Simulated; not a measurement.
# Angle-resolved view of trilayer T-MgI2, part 2 of 5

How far below the vacuum do the levels of trilayer T-MgI2 lie, and where along the normal do they sit? Spin–orbit coupling is left out of the bands unless a step names it.

DFT, LDA, plane-wave PAW, default files, scalar-relativistic (the session's first sound run).

So far, gap on the k-mesh (eV): step 2 (the crystal that the slab is cut from) 3.33.

## Step 4: Layer-resolved bands, DOS and potential

This is the main run. States are solved along the surface zone's path and weighed by where they lie along the normal, since photoemission sees the top layers.

Contents of input.yaml:

```yaml
crystal:
  lattice:
    - [4.1400000002, 0.0, 0.0]
    - [-2.0700000001, 3.5853451718, 0.0]
    - [0.0, 0.0, 32.2]
  atoms:
    - { symbol: I, position: [0.3333333333, 0.6666666667, 0.7452138907] }
    - { symbol: Mg, position: [0.0, 0.0, 0.6951619835] }
    - { symbol: I, position: [0.6666666667, 0.3333333333, 0.6451819664] }
    - { symbol: I, position: [0.3333333333, 0.6666666667, 0.5498430594] }
    - { symbol: Mg, position: [0.0, 0.0, 0.5] }
    - { symbol: I, position: [0.6666666667, 0.3333333333, 0.4501569406] }
    - { symbol: I, position: [0.3333333333, 0.6666666667, 0.3548180336] }
    - { symbol: Mg, position: [0.0, 0.0, 0.3048380165] }
    - { symbol: I, position: [0.6666666667, 0.3333333333, 0.2547861093] }
kpoints:
  mp_grid: { grid: [6, 6, 1] }
scf:
  occupations: { method: fermi_dirac, width: 0.02 }
  n_extra_bands: 16
hamiltonian:
  xc: lda
  pseudopotentials: { kind: paw }
output:
  forces: true
  write_potential: true
  volumetric_format: []
  dos:
    projected: true
    de: 0.05
    e_range: [-30, 12]
    method: { smearing: { sigma: 0.12, scheme: gaussian } }
  eigenstates:
    kpoints:
      - [0.33333333, 0.33333333, 0.0]
      - [0.31666667, 0.31666667, 0.0]
      - [0.3, 0.3, 0.0]
      - [0.28333333, 0.28333333, 0.0]
      - [0.26666667, 0.26666667, 0.0]
      - [0.25, 0.25, 0.0]
      # [... 40 more points ...]
      - [0.36666667, 0.26666667, 0.0]
      - [0.35, 0.3, 0.0]
    e_range: [-8.0, 6.0]
    unfold:
      supercell_matrix: [[1, 0, 0], [0, 1, 0], [0, 0, 1]]
      layers:
        axis: 3
        edges: [0.130563, 0.329827, 0.424958, 0.575042, 0.670172, 0.869436]
```

Command:

```sh
dft run input.yaml --threads 4 --pin off --max-ram 14336MiB --backend cpu --events-out ev --progress --plain --runs-dir out
```

Numbers of over 12 decimals in the logs are rounded to 6 here.

The log of the run:

```text
[...]
Crystal: 9 atoms, lattice volume = 477.955 Å³
Basis set: ecut = 420 eV, 9179 PW (Γ)
Bands: 82, of which v1, the nominal top of the filled ones, is band 66 counted from 1 (65 counted from 0)
Symmetry: 12 space group operations
[...]
k-points: 7 of 36
[...]
SCF iter   1: F=—  HF=-49849.444690 eV  |F-HF|=—  |Δ(HF+E_count)|=         —  Δρ=3.81e-3  dr2=3.24e-2  ethr=1.77e-3  ⟨swp⟩=13.3  Hψ=3202  notcnv=0  defer=14
[...]
SCF iter   7: F=-49849.431039 eV  HF=-49849.431039 eV  |F-HF|=1.03e-7  |Δ(HF+E_count)|=   1.22e-6  Δρ=4.01e-6  dr2=7.96e-8  ethr=7.58e-11  ⟨swp⟩=19.1  Hψ=4872  notcnv=0
SCF 1 converged in 7 iterations: F = -49849.431039 eV  dr2 = 7.96e-8
[...]
SCF converged after 7 iterations
Free energy (F): -49849.431039 eV
[...]
Internal energy: -49849.431039 eV  (E = F + TS)
E sigma→0 (E₀):  -49849.431039 eV
Fermi energy:    2.490795 eV
[...]
--- Forces (eV/Å), atoms counted from 1 ---
  atom   1  I      0.00000000     0.00000000     0.10226213
  atom   2  Mg    -0.00000000    -0.00000000     0.03397696
  atom   3  I     -0.00000000    -0.00000000     0.02100141
  atom   4  I      0.00000000     0.00000000     0.00516719
  atom   5  Mg     0.00000000    -0.00000000     0.00000000
  atom   6  I      0.00000000    -0.00000000    -0.00516719
  atom   7  I      0.00000000     0.00000000    -0.02100141
  atom   8  Mg     0.00000000     0.00000000    -0.03397696
  atom   9  I     -0.00000000    -0.00000000    -0.10226213
  max |Σ_I F_I| component: 1.39e-17 eV/Å
--- Band table (eV; the first three rows and the last of 7) ---
  k-point 0: bands = [... 62 lower, 0.5281, 0.5783, 0.5783, 0.8566, 4.3987, 4.7527, 5.1775, 5.1907, ... 12 higher]
  k-point 1: bands = [... 62 lower, 0.4299, 0.4565, 0.5517, 0.8136, 5.1433, 5.2763, 5.3917, 5.9203, ... 12 higher]
  k-point 2: bands = [... 62 lower, 0.2211, 0.2416, 0.3212, 0.3631, 4.3783, 4.5926, 4.7465, 5.6692, ... 12 higher]
  k-point 6: bands = [... 62 lower, -0.1362, -0.1362, 0.2772, 0.2772, 4.5422, 5.0452, 5.6148, 6.7012, ... 12 higher]
```

It took 36 s on 4 threads of Arm Neoverse V1, shared host; peak memory 1.6 GiB; 2.3 min of CPU time.

This step gave:

| Property | Result |
| --- | --- |
| free energy | -49849.4310 eV |
| ionisation potential, upper face | 6.296 eV |
| upper vacuum level less the lowest empty level (Kohn–Sham affinity) | 3.054 eV |
| ionisation potential, lower face | 6.296 eV |
| gap on the path | 3.243 eV |

A(k,E), total over k along the path and E. Zero: valence-band maximum.

Ten even steps from '_' (0.1 eV⁻¹) to '@' (12.9 eV⁻¹), each cell a mean:
```
::::====++++==--==++====--====++++====----::::::::----==--::
::::::::--==++++----==++++++==------::::::::::::::----==::::
____........::--==--....__....::::::::::::::::::::--::..____
......____....::::::--::..::----::......::::::::::..____....
......::::::::....::::------::::::::::..____________........
....__________________......________..::::::....::::........
__________________________________________........__________
____________________________________________________________
____________________________________________________________
____________________________________________________________
____________________________________________________________
______________......::::::::::::....________________________
::::::::::----==++**##@@@@@@##++==========----::::::::::::::
------::--====++==++**==--==++****====--====++++======------
::::----==------==--..........::----------========------::::
----------------::______________..::::::::......::----------
======--::--::......................::::::..........::======
==----------::::::................::::----::::::::::::::--==
........______________......____________..::--------::::....
____________________________________________________________
____________________________________________________________
____________________________________________________________
```
Columns: k along the path (Å⁻¹) from 0 to 2.39; rows upwards: E (eV) from -6.07 to 6.84.

A(k,E), top over k along the path and E. Zero: valence-band maximum.

Ten even steps from '_' (0.01 eV⁻¹) to '@' (2.63 eV⁻¹), each cell a mean:
```
----==++****==--==++++======++++++======--::::::::--==++==--
::--::----==**++----++******++======--------::::::--====--::
____......::::--++==::......::------::::::----------::..____
..............::::::--::..::----::......::::::::....____....
..::::::::::::....::------------::::::..____________..::::..
..____________________..::....______..::::::::..::--::......
__________________________________________....::..__________
____________________________________________________________
____________________________________________________________
____________________________________________________________
____________________________________________________________
________________......::::::::......________________________
....::::::::----++**##@@@@@@##++========----::::::::::......
----------==++++==++++------++**++==========++++++====------
::::--====------==--..........::----------==========----::::
------------==--..______________..::::::::........::--------
++++==----::::......................::::::..........::==++++
------------::::::..............::::::------::::::::::::----
........________________________________..::::::::::::......
____________________________________________________________
____________________________________________________________
____________________________________________________________
```
Columns: k along the path (Å⁻¹) from 0 to 2.39; rows upwards: E (eV) from -6.07 to 6.84.

A(k,E), middle over k along the path and E. Zero: valence-band maximum.

Ten even steps from '_' (0.02 eV⁻¹) to '@' (3.67 eV⁻¹), each cell a mean:
```
..::--====++========----::::--======----::::::::::::--::::..
::::::::--==++++----==========----::::::::----------::--::::
____..........::--::..________..::::::............::::..____
......____......::----::..::----::......::::::::::..____....
____..::::::::::..::::--==--::::::::::..____________....____
......________________......________..::::::::..::::........
__________________________________________........__________
____________________________________________________________
____________________________________________________________
____________________________________________________________
____________________________________________________________
______________....::::::----::::::....______________________
::::::::------====++##@@@@@@##++==========----::::::::::::::
....::::::--====++++**======****++====----========----::....
::::----====----==--::........--------------====--------::::
------==--::::--::______________::::::::::::::::::----------
====--::::--::......................::::::..........::======
==========--::::....__________....::::----::::::::::::--====
..........__________..........__________..::----------::::..
____________________________________________________________
____________________________________________________________
____________________________________________________________
```
Columns: k along the path (Å⁻¹) from 0 to 2.39; rows upwards: E (eV) from -6.07 to 6.84.

Peaks of A(k,E) at the labelled points: for each region the eleven nearest the zero at most, each over 6 % of that point's highest, and the highest may be left out; weight and spread sum the levels within three half widths or 0.3 eV, so near peaks share levels. Peaks of the spectral function, the first 40 of 96 rows:

```
point  weight on  E (eV)  A (1/eV)  weight near the peak  rms spread of levels (eV)
    K      total   -3.57     5.482                     5                      0.216
    K      total   -3.25     6.712                     6                      0.248
    K      total   -2.99     6.906                     7                      0.261
    K      total   -2.67     7.205                     6                      0.244
    K      total   -2.29     4.475                     5                      0.241
    K      total   -1.47     5.156                     2                          0
    K      total   -0.99     5.313                     4                      0.207
    K      total   -0.59     4.995                     4                      0.207
    K      total    3.69     2.414                     1                          0
    K      total    4.19     2.531                     1                          0
    K      total    4.75     2.471                     1                          0
    K        top   -3.61     1.161                 0.787                      0.179
    K        top   -2.97     1.575                 1.378                      0.222
    K        top   -2.69     1.663                 1.466                      0.251
    K        top   -2.31      1.02                 1.079                      0.225
    K        top   -1.47      1.08                 0.411                          0
    K        top   -0.99     1.413                 0.852                      0.193
    K        top   -0.59     0.776                 0.852                      0.193
    K        top    3.69     0.414                 0.155                          0
    K        top    4.19     0.806                 0.343                          0
    K        top    4.75     0.548                 0.215                          0
    K        top    5.85     0.986                   0.4                          0
    K     middle   -3.79     1.609                 0.948                      0.137
    K     middle   -3.25     2.568                 1.463                      0.147
    K     middle   -2.65      2.33                 1.259                      0.124
    K     middle   -2.09      1.28                 0.462                      0.043
    K     middle   -1.47     1.555                 0.643                          0
    K     middle   -0.59     1.775                  0.89                      0.131
    K     middle    3.69     0.861                 0.388                          0
    K     middle    4.75     0.919                 0.404                          0
    K     middle    5.85     1.386                 0.615                          0
    K     middle    6.39     0.572                 0.175                          0
    Γ      total   -3.93     2.469                     2                      0.218
    Γ      total   -3.49     2.586                     2                      0.218
    Γ      total   -2.95     2.461                     1                          0
    Γ      total   -1.51      2.93                     1                          0
    Γ      total   -0.71     14.52                    13                      0.196
    Γ      total   -0.37     13.75                    14                      0.235
    Γ      total    3.55     2.819                     2                      0.177
    Γ      total    3.89     3.282                     4                      0.329
```

The DOS has structure finer than the step of the table below, so its rows give means over 1 eV, whole bins alone (the curve runs from -14.3 to 6.56 eV). Peaks (eV: height): total -11.5: 22.8, -0.9: 17.4, -0.5: 15.5, 5.9: 14.4; I 5p -3.3: 9.50, -1.4: 12.5, -0.9: 17.0, -0.5: 15.2; I 5s -11.5: 22.5; Mg 3s -12.1: 0.626, -3.7: 2.26, 4.0: 2.94, 4.5: 3.02; Mg 3p* 5.9: 13.7.

* holds the states left over by the projection beside any projected weight of its own. DOS against E, zero at the valence-band maximum; means over each step; values in states/eV/cell:

```
E (eV)   total    I 5p     I 5s    Mg 3s   Mg 3p*
   -13   0.128  7.9e-4    0.104   0.0230        0
   -12    9.33  0.0937     8.80    0.418   0.0113
   -11    2.54  0.0113     2.51   0.0163  0.00375
   -10       0       0        0        0        0
    -9       0       0        0        0        0
    -8       0       0        0        0        0
    -7       0       0        0        0        0
    -6       0       0        0        0        0
    -5  5.2e-5  3.9e-5        0   1.2e-5        0
    -4    4.38    3.37   0.0997    0.878   0.0323
    -3    6.94    6.20    0.166    0.436    0.132
    -2    8.46    8.09   0.0318   0.0966    0.238
    -1    13.2    12.8   0.0298   0.0529    0.245
     0    3.06    3.01  0.00466  0.00266   0.0407
     1       0       0        0        0        0
     2       0       0        0        0        0
     3   0.644   0.128   0.0129    0.347    0.156
     4    4.63    1.04    0.119     2.19     1.28
     5    4.11   0.275   0.0522    0.542     3.24
     6    10.5   0.250   0.0208    0.249     10.0
```

Sums over each group's atoms; a table of it gives point samples, which can step over narrow peaks. Table of DOS of the group by E, zero at the valence-band maximum; 7 of 9 lines; values in states/eV:

```
E (eV)  other layers: I 5p  other layers: I 5s  layer 1: I 5p  layer 3: I 5p  layer 3: I 5s  layer 1: I 5s  middle: Mg 3s
   -13                   0              2.3e-4              0              0         4.6e-5         1.3e-5         4.6e-5
   -12              0.0702                4.53         0.0127         0.0192           1.16          0.917          0.176
   -11              1.2e-5             0.00285              0         3.6e-6         7.4e-4         7.5e-4         7.3e-6
   -10                   0                   0              0              0              0              0              0
    -9                   0                   0              0              0              0              0              0
    -8                   0                   0              0              0              0              0              0
    -7                   0                   0              0              0              0              0              0
    -6                   0                   0              0              0              0              0              0
    -5                   0                   0              0              0              0              0              0
    -4                2.31              0.0554          0.342          0.570        0.00868         0.0122          0.394
    -3                3.64              0.0939           1.01           1.11         0.0279         0.0173         0.0820
    -2                5.03              0.0265           1.26           1.30        0.00930        0.00336         0.0233
    -1                8.68              0.0198           2.75           2.50        0.00428        0.00311         0.0285
     0               0.918             0.00289         0.0985          0.195        0.00156         3.1e-4         1.3e-5
     1                   0                   0              0              0              0              0              0
     2                   0                   0              0              0              0              0              0
     3              0.0156              9.3e-4        0.00494        0.00492         2.8e-4         2.7e-4         0.0155
     4               0.837              0.0492          0.224          0.220         0.0132         0.0139          0.808
     5              0.0562              0.0132         0.0168         0.0126        0.00397        0.00382         0.0566
     6               0.206              0.0200         0.0559         0.0530        0.00586        0.00499          0.102
```

This run's widths, added to any smearing of the DOS itself: Gaussian 0.45 eV, Lorentzian 0.05 eV plus 0.03 an eV of depth. Table of intensity by binding energy, zero at the valence-band maximum; values in % of the maximum within 13 eV:

```
binding energy (eV)  21.2 eV  40.8 eV  1486.7 eV  5950 eV  9251.7 eV
               -1.0    0.680    0.663      0.740    0.537      0.429
               -0.5     1.61     1.48       1.71     1.23      0.967
                0.0     16.1     13.9       16.9     12.0       9.32
                0.5     78.5     72.8       80.2     56.5       43.9
                1.0     97.7     98.7       97.3     68.1       52.8
                1.5     76.2     76.5       76.4     53.6       41.7
                2.0     58.6     57.2       59.4     41.8       32.5
                2.5     45.3     43.8       46.6     32.9       25.6
                3.0     44.1     43.6       46.4     32.9       25.9
                3.5     48.7     48.2       53.7     38.0       30.0
                4.0     23.8     22.8       26.9     18.9       14.9
                4.5     3.48     3.33       4.02     2.87       2.28
                5.0     1.02     1.03       1.28    0.956      0.787
                5.5    0.577    0.603      0.813    0.640      0.546
                6.0    0.385    0.424      0.640    0.531      0.468
                6.5    0.279    0.331      0.572    0.499      0.453
                7.0    0.214    0.280      0.563    0.514      0.480
                7.5    0.169    0.254      0.601    0.572      0.544
                8.0    0.138    0.250      0.691    0.678      0.656
                8.5    0.115    0.266      0.853    0.858      0.840
                9.0   0.0972    0.313       1.14     1.17       1.15
                9.5   0.0835    0.415       1.67     1.74       1.72
               10.0   0.0725    0.647       2.82     2.95       2.94
               10.5        -     1.33       6.11     6.42       6.41
               11.0        -     5.10       24.0     25.3       25.3
               11.5        -     18.3       87.4     92.3       92.3
               12.0        -     13.8       65.7     69.3       69.2
               12.5        -     4.80       22.2     23.4       23.3
               13.0        -     1.35       6.25     6.57       6.56
               13.5        -    0.596       2.70     2.84       2.83
               14.0        -    0.353       1.57     1.64       1.63
```

Maxima picked by a test of local sharpness, so broad peaks and shoulders can be missing; peaks within 0.45 eV of a curve's cut are left out. Valence peaks, by row:

```
photon energy (eV)  binding energy (eV)  height (% of the maximum within 13 eV)  main shell  its share (%)
              21.2                3.366                                   50.54        I 5p           99.1
              21.2               0.8658                                     100        I 5p          99.95
              40.8                11.62                                   19.79        I 5s          93.85
              40.8                3.366                                   50.28        I 5p          92.81
              40.8               0.9158                                     100        I 5p          99.44
              1487                11.62                                   94.65        I 5s          98.92
              1487                3.366                                   54.99        I 5p          92.48
              1487               0.8658                                     100        I 5p          99.58
              5950                11.62                                     100        I 5s           99.4
              5950                3.366                                      39        I 5p          91.75
              5950               0.8658                                   70.05        I 5p          99.49
              9252                11.62                                     100        I 5s          99.55
              9252                3.366                                   30.78        I 5p          90.19
              9252               0.8658                                   54.39        I 5p          99.36
```

[end of part 2 of 5]

[Logs are printed without paths, hosts, clocks, repeated set-up lines and the standing remarks that a program may print on its own settings, such as how far it seeks lower states.]

[Hosts, paths, dates, database ids (printed as entryN), source tags and the programs' standing remarks are cut or masked in the printed files.]

[Maps of the electrostatic potential energy from the program leave out the sawtooth potential of an applied field or a dipole correction, so their vacuum need not be flat; work functions include it.]
